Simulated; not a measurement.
## AgI (F-43m): phonon inputs changed

Aim: a phonon run on AgI (F-43m) at the usual settings, then tests of other inputs against it.

Method: DFT LDA, scalar-relativistic, plane waves, norm-conserving pseudopotentials.

The database entry behind the starting cell differs from later determinations by our own check (about 0.3 % short), so it need not match the best structure at ambient conditions.

## Step 1: Set-up

Symmetry: F-43m, No. 216, cubic system. The conventional cell has a = 6.343 Å, b = 6.343 Å, c = 6.343 Å, α = 90.00°, β = 90.00°, γ = 90.00°. Ag has 4 I at 2.75 Å nearest. Nearest to I lie 4 Ag at 2.75 Å. Farther neighbours and most contacts between anions are not listed.

## Step 2: Zone-centre response

The cell comes from relaxations at this level that are not shown. The zone centre is the only wavevector solved here; it holds the modes that light can see, as far as symmetry allows. The response to a homogeneous field gives the Born charges and the dielectric tensor, and its change with displacement the Raman tensors.

input.yaml reads:

```yaml
crystal:
  lattice:
    - [0.0, 3.1714841931, 3.1714841931]
    - [3.1714841931, 0.0, 3.1714841931]
    - [3.1714841931, 3.1714841931, 0.0]
  atoms:
    - { symbol: Ag, position: [0.0, 0.0, 0.0] }
    - { symbol: I, position: [0.25, 0.25, 0.25] }
kpoints:
  mp_grid: { grid: [12, 12, 12] }
hamiltonian:
  xc: lda
  pseudopotentials: { kind: nc }
scf:
  occupations: { method: fixed }
output:
  eigenvalues: true
phonons:
  method: dfpt
  dielectric: true
  rigid_motions: translations
  raman: true
```

The run is started by

```bash
$ dft run input.yaml --threads 4 --pin off --max-ram 10240MiB --backend cpu --events-out ev --progress --plain --runs-dir out
```

Output:

```text
Engine: dft, x86_64-unknown-linux-gnu
Pseudopotentials: kind: nc
Pseudopotential: Ag, nc, valence charge 19, recommended cutoff 1170.089609 eV (normal), Ag.nc.paw (PseudoDojo's, or run here from an input of PseudoDojo's: the run reads no file of this project's for it)
Pseudopotential: I, nc, valence charge 7, recommended cutoff 952.398519 eV (normal), I.nc.paw (PseudoDojo's, or run here from an input of PseudoDojo's: the run reads no file of this project's for it)
Functional definition: SPW92
  exchange = slater_x
  correlation = pw_c
Crystal: 2 atoms, lattice volume = 63.800 Å³
Basis set: ecut = 1170.089609 eV, 5817 PW (Γ), exchange–correlation on 108×108×108 points (8 copies of the dense FFT grid, shifted against one another)
Bands: 17, of which v1, the nominal top of the filled ones, is band 13 counted from 1 (12 counted from 0)
Symmetry: 24 space group operations
k-points: 280 of 1728 (irreducible under 4 space group operations, time reversal used)
Non-local potential: Ag, projectors of the file, l = 0: 2, l = 1: 2, l = 2: 2
Non-local potential: I, projectors of the file, l = 0: 2, l = 1: 2, l = 2: 2, l = 3: 2
Initial density: superposition of atomic densities (chi_scale 0.1, normalization cell, long waves kept (reshape's long-wave potential 0.00 eV rms))
Initial wavefunctions: pseudopotential atomic-orbital guess
Functional: x = slater, c = lda
SCF iter   1: F=—  HF=-4572.033361 eV  |F-HF|=—  |Δ(HF+E_count)|=         —  Δρ=2.40e-2  dr2=4.48e-1  ethr=3.10e-3  ⟨swp⟩=5.9  Hψ=22015  notcnv=0  defer=505
preconditioner: auto → none  [insulator: Δε(μ)=1.048 eV  Ē_g=10.109 eV  n_scr=14 (ndim 8)  ℏωp=19.7 eV  f_vac=0.098  ε∞_Penn≈4.8]
SCF iter   2: F=—  HF=-4571.920122 eV  |F-HF|=—  |Δ(HF+E_count)|=   1.13e-1  Δρ=1.42e-2  dr2=1.19e-1  ethr=1.72e-3  ⟨swp⟩=3.8  Hψ=11446  notcnv=0  defer=550
SCF iter   3: F=—  HF=-4571.887973 eV  |F-HF|=—  |Δ(HF+E_count)|=   3.21e-2  Δρ=4.13e-3  dr2=6.71e-3  ethr=4.58e-4  ⟨swp⟩=2.7  Hψ=8301  notcnv=0  defer=554
SCF iter   4: F=—  HF=-4571.886138 eV  |F-HF|=—  |Δ(HF+E_count)|=   1.84e-3  Δρ=1.16e-3  dr2=4.12e-4  ethr=2.58e-5  ⟨swp⟩=2.0  Hψ=10811  notcnv=0  defer=552
SCF iter   5: F=—  HF=-4571.886048 eV  |F-HF|=—  |Δ(HF+E_count)|=   8.94e-5  Δρ=1.83e-4  dr2=5.91e-6  ethr=1.59e-6  ⟨swp⟩=2.8  Hψ=8195  notcnv=0  defer=552
SCF iter   6: F=—  HF=-4571.886051 eV  |F-HF|=—  |Δ(HF+E_count)|=   2.46e-6  Δρ=3.11e-5  dr2=1.84e-7  ethr=2.27e-8  ⟨swp⟩=2.6  Hψ=8505  notcnv=0  defer=380
SCF iter   7: F=—  HF=-4571.885978 eV  |F-HF|=—  |Δ(HF+E_count)|=   7.26e-5  Δρ=9.83e-6  dr2=1.69e-8  ethr=7.07e-10  ⟨swp⟩=2.8  Hψ=8453  notcnv=0  defer=6
SCF iter   8: F=-4571.885978 eV  HF=-4571.885978 eV  |F-HF|=5.46e-12  |Δ(HF+E_count)|=   8.05e-9  Δρ=3.20e-7  dr2=1.58e-11  ethr=1.00e-12  ⟨swp⟩=9.9  Hψ=39160  notcnv=0
SCF 1 converged in 8 iterations: F = -4571.885978 eV  dr2 = 1.58e-11
NSCF: frozen V_eff on 1 k-points
DFPT response loops at Γ: preconditioner auto → none (the input reference at scf.mixing.eps_inf says where Resta's filter doesn't serve); β = 0.50; Broyden in place of MSR1
── the response to a field inside a basis, on 12×12×12 k-points: an SCF that follows is theirs, and a resumed run solves both again ──
Bands: 14, of which v1, the nominal top of the filled ones, is band 13 counted from 1 (12 counted from 0)
k-points: 182
Initial density: handed on by an earlier stage of this run
Initial wavefunctions: pseudopotential atomic-orbital guess (no wavefunctions were taken with the density)
Eigensolver: Dense (182 Hₖ)
SCF iter   1: F=—  HF=-4571.881032 eV  |F-HF|=—  |Δ(HF+E_count)|=         —  Δρ=7.08e-5  dr2=4.80e-7  ethr=1.00e-1
preconditioner: auto → none  [insulator: Δε(μ)=1.088 eV  Ē_g=7.784 eV  n_scr=14 (ndim 8)  ℏωp=19.7 eV  f_vac=0.119  ε∞_Penn≈7.4]
SCF iter   2: F=—  HF=-4571.881033 eV  |F-HF|=—  |Δ(HF+E_count)|=   4.92e-7  Δρ=3.50e-5  dr2=1.08e-7  ethr=1.85e-9
SCF iter   3: F=—  HF=-4571.881033 eV  |F-HF|=—  |Δ(HF+E_count)|=   1.83e-7  Δρ=6.12e-6  dr2=1.85e-8  ethr=4.14e-10
SCF iter   4: F=—  HF=-4571.881033 eV  |F-HF|=—  |Δ(HF+E_count)|=   4.60e-9  Δρ=1.19e-6  dr2=6.09e-10  ethr=7.12e-11
SCF iter   5: F=-4571.881033 eV  HF=-4571.881033 eV  |F-HF|=6.37e-12  |Δ(HF+E_count)|=  9.09e-13  Δρ=2.76e-7  dr2=1.57e-11  ethr=2.34e-12
SCF 1 converged in 5 iterations: F = -4571.881033 eV  dr2 = 1.57e-11
DFPT response loops at Γ: mixed as the last ones told, above
DFPT response loops at Γ: mixed as the last ones told, above
SCF converged after 8 iterations
Free energy (F): -4571.885978 eV
Harris-Foulkes:  -4571.885978 eV  (|F-HF|=5.46e-12)
Internal energy: -4571.885978 eV  (E = F + TS)
E sigma→0 (E₀):  -4571.885978 eV
Fermi energy:    6.317392 eV
--- Per-component energies (eV) ---
  E_band       = -420.873488
  E_kinetic    = 1530.583115
  E_local      = -4637.009483  (includes V_loc(G=0)·N_el)
  E_nonlocal   = -8.858572
  E_hartree    = 1654.551910
  E_xc         = -735.292204
  E_vxc        = -614.692451  (∫ρ·V_xc dr)
  E_ewald      = -2375.860744
  E_smearing   = -0.000000  (= −TS)
  E_closure    = 0.000000  (closes the sum)
  Σ components = -4571.885978   (vs F -4571.885978, Δ=0.00e0)
--- Band table (eV; the first three rows and the last of 280) ---
  k-point 0: bands = [... 9 lower, 2.8799, 6.3174, 6.3174, 6.3174, 7.3720, 11.8521, 11.8521, 11.8521]
  k-point 1: bands = [... 9 lower, 2.8773, 5.8717, 6.2574, 6.2574, 7.7751, 11.7160, 11.9436, 11.9436]
  k-point 2: bands = [... 9 lower, 2.8730, 5.1271, 6.0983, 6.0983, 8.3500, 11.5966, 12.1599, 12.1599]
  k-point 279: bands = [... 9 lower, 3.1251, 3.2627, 3.8046, 4.4423, 11.1286, 11.3031, 12.5423, 13.1413]
--- Phonons (Γ-DFPT): 2 representative perturbations + reference, on 280 of 1728 k-points (Σ response iterations 6) ---
  k mesh reduced under 4 symmetry operations, with k and −k counted as one. Each operation leaves every solved perturbation unchanged. A smaller set is not considered because the run solves the response to a homogeneous field
  ASR residual: 2.293e-4 → 0.000e0 eV/Å²; symmetrization residual: 3.249e-6 eV/Å²
  ASR residual per site (eV/Å²): 2.29e-4 1.24e-4
  Γ frequencies (cm⁻¹): 0.00 0.00 0.00 117.33 117.33 117.33
  ε∞ (high-frequency dielectric tensor):
        5.936970    -0.000000     0.000000
       -0.000000     5.936970     0.000000
        0.000000     0.000000     5.936970
  ε⁰ (static dielectric tensor: ions relaxed, cell fixed):
        7.271545     0.000000     0.000000
        0.000000     7.271545     0.000000
        0.000000     0.000000     7.271545
  ε⁰ − ε∞ (ionic part):
        1.334575     0.000000     0.000000
        0.000000     1.334575    -0.000000
        0.000000    -0.000000     1.334575
  softest optical mode at Γ: 117.33 cm⁻¹; the repairs (sum rule, projections) moved no ω² at Γ by more than (0.79 cm⁻¹)²
  Born effective charges Z* (e; rows j = field, columns β = displacement):
    site 0:
         1.17853    0.00000    0.00000
         0.00000    1.17853    0.00000
        -0.00000    0.00000    1.17853
    site 1:
        -1.17853   -0.00000   -0.00000
        -0.00000   -1.17853   -0.00000
         0.00000   -0.00000   -1.17853
  Z* charge neutrality: 1.069e-3 e pre-enforcement
  solved inside a basis spanned on kpoints, on 12×12×12 k-points transformed towards the longest dipole: ε∞ is read to err by 1.7e-2, Z* by 2.1e-2 e (field_mesh: kpoints solves on kpoints); Z* is corrected for what the basis lacks
  Raman tensors (in the event stream and the table raman_tensors.tsv): an entry may err by 2.8e-3 Å², one of the second-order susceptibility by 2.5e-4 pm/V (basis, points and sum rule); their sum over the sites missed zero by 1.775e-4 Å² ahead of its enforcement
  optical modes at Γ without the LO–TO term, one row a degenerate level:
      ω (cm⁻¹)  modes    IR ((D/Å)²/amu)  static Raman (Å⁴/amu)  depolarisation
        117.33      3             1.6487               113.0009           0.750
  optical modes at Γ + LO–TO along q̂ = [1.0000, 0.0000, 0.0000]:
      ω (cm⁻¹)  modes    IR ((D/Å)²/amu)  static Raman (Å⁴/amu)  depolarisation
        117.33      2             1.0991                75.3340           0.750
        129.85      1             0.5496                37.2797           0.750
  optical modes at Γ + LO–TO along q̂ = [0.0000, 1.0000, 0.0000]:
      ω (cm⁻¹)  modes    IR ((D/Å)²/amu)  static Raman (Å⁴/amu)  depolarisation
        117.33      2             1.0991                75.3340           0.750
        129.85      1             0.5496                37.2797           0.750
  optical modes at Γ + LO–TO along q̂ = [0.0000, 0.0000, 1.0000]:
      ω (cm⁻¹)  modes    IR ((D/Å)²/amu)  static Raman (Å⁴/amu)  depolarisation
        117.33      2             1.0991                75.3340           0.750
        129.85      1             0.5496                37.2797           0.750
```

The job ended after 3.4 min (4 threads of AMD EPYC 9R45 (Zen 5), shared host; peak memory 4.8 GiB; 13 min of CPU time).

Numbers from this step:

```
gap on the k-mesh                                       : 1.055 eV
volume per atom                                         : 31.90 Å³
sum-rule residual before enforcement                    : 2.29e-4 eV/Å²
miss of the charge sum rule                             : 0.001069 e
estimated error of the dielectric tensor                : 0.01656
estimated error of the Born charges                     : 0.02058 e
point group                                             : -43m
highest optical mode at the zone centre (no LO-TO term) : 117.3 cm⁻¹
lowest optical zone-centre mode                         : 117.3 cm⁻¹
mean high-frequency dielectric constant                 : 5.937
largest Born charge (third of the trace)                : 1.179 e
mean static dielectric constant                         : 7.271
top of the zone-centre spectrum with the field          : 129.8 cm⁻¹
```

Without the LO-TO term. Patterns of degenerate modes are one choice out of their space. The modes at Γ (shares of kinetic energy by element, %):

| mode | frequency (cm⁻¹) | symmetry | Ag % | I % |
| --- | --- | --- | --- | --- |
| 1 | 0.0 | acoustic | 46 | 54 |
| 2 | 0.0 | acoustic | 46 | 54 |
| 3 | 0.0 | acoustic | 46 | 54 |
| 4 | 117.3 | T2 | 54 | 46 |
| 5 | 117.3 | T2 | 54 | 46 |
| 6 | 117.3 | T2 | 54 | 46 |

Displacements in mode 6 (117.3 cm⁻¹), the largest set to 1:
```
Ag1  0.00  1.00 -0.15
I2   0.00 -0.85  0.13
```

Before it was imposed, the acoustic sum rule was missed by 2.3e-4 eV/Å² and the charge sum rule by 0.0011 e. Small misses are needed for a sound result but don't prove that mesh and cutoff are converged. The lowest optical mode is real, 117 cm⁻¹.

## Step 3: Test: a path without a q mesh

The change under test: a path without a q mesh. Against the base run the input also has no field response, no Raman tensors and a cap on SCF iterations.

Edit input.yaml of step 2 so:

```diff
@@ -15,2 +15,3 @@
   occupations: { method: fixed }
+  max_iter: 60
 output:
@@ -19,4 +20,2 @@
   method: dfpt
-  dielectric: true
-  rigid_motions: translations
-  raman: true
+  qpath: { path: [[0, 0, 0], [0.5, 0, 0]], npoints: 10 }
```

Output:

```text
Error: invalid value for `phonons.qpath`: set with method: dfpt but no qmesh — the dispersion is interpolated from the force constants that qmesh's solves give; without qmesh the run has at most the zone centre's force constants, and it interpolates nothing from them; set qmesh ([4, 4, 4], say), the mesh of wave vectors that is solved, alongside qpath
```

Wall time 0.02 s (4 threads); peak memory 0.039 GiB.

The program refused the input before any cycle.

The program's message: “Error: invalid value for `phonons.qpath`: set with method: dfpt but no qmesh — the dispersion is interpolated from the force constants that qmesh's solves give; without qmesh the run has at most the z …”

The fault put into the input: a path without a q mesh.

(Part 1 of 3 ends here.)

[Logs are printed without paths, hosts, clocks, repeated set-up lines and the standing remarks that a program may print on its own settings, such as how far it seeks lower states.]

[Hosts, paths, dates, database ids (printed as entryN), source tags and the programs' standing remarks are cut or masked in the printed files.]
